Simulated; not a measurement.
**ZrC (Fm-3m): thermal expansion from first principles**

It takes space group Fm-3m (No. 225, cubic). The conventional cell has a = 4.709 Å, b = 4.709 Å, c = 4.709 Å, α = 90.00°, β = 90.00°, γ = 90.00°. Nearest to Zr lie 6 C at 2.35 Å. Nearest to C lie 6 Zr at 2.35 Å. Farther neighbours are not listed.

* method: DFT PBE, scalar-relativistic, plane waves, PAW
* program: unnamed code
* settings of one run: cutoff 487.2 eV, 16×16×16 k-mesh, Methfessel-Paxton occupations, smearing width 0.2 eV, highest temperature 1200 K, 4×4×4 q-mesh
* cost: 6 runs, 30 min in all on 4 threads of Arm Neoverse V2, shared host (the runs of this entry)
* notes: The database entry behind the starting cell differs from later determinations by our own check (an axis about 0.7 % long against later determinations). The program’s warnings: thermal expansion settings.
* settings of these figures: PBE, 487.2 eV, k 16×16×16, q 4×4×4
* volume expansion coefficient at 298 K: 18.98 1e-6/K
* C_P at 298 K: 19.35 J/mol-atom/K
* entropy at 298 K: 17.48 J/mol-atom/K
* isothermal bulk modulus at 298 K: 213.4 GPa
* Grüneisen parameter at 298 K: 1.675
* volume at 298 K: 13.17 Å³/atom
* principal linear expansion coefficients at 298 K: 6.325, 6.325, 6.325 1e-6/K

Near room temperature ZrC expands by 19.0 × 10⁻⁶/K in volume by PBE, with C_P = 19.4 J/(mol K) per mole of atoms and B_T = 213 GPa. C_P at room temperature is 78 % of the classical 3R an atom, so the stiffest modes are still partly frozen out. In this metal the study includes the electrons' free energy, which adds a term that grows with temperature, so the heat capacities need not level off at 3R.

[Hosts, paths, dates, database ids (printed as entryN), source tags and the programs' standing remarks are cut or masked in the printed files.]

[A step with changed settings may run another functional than the one named; its input shows which.]
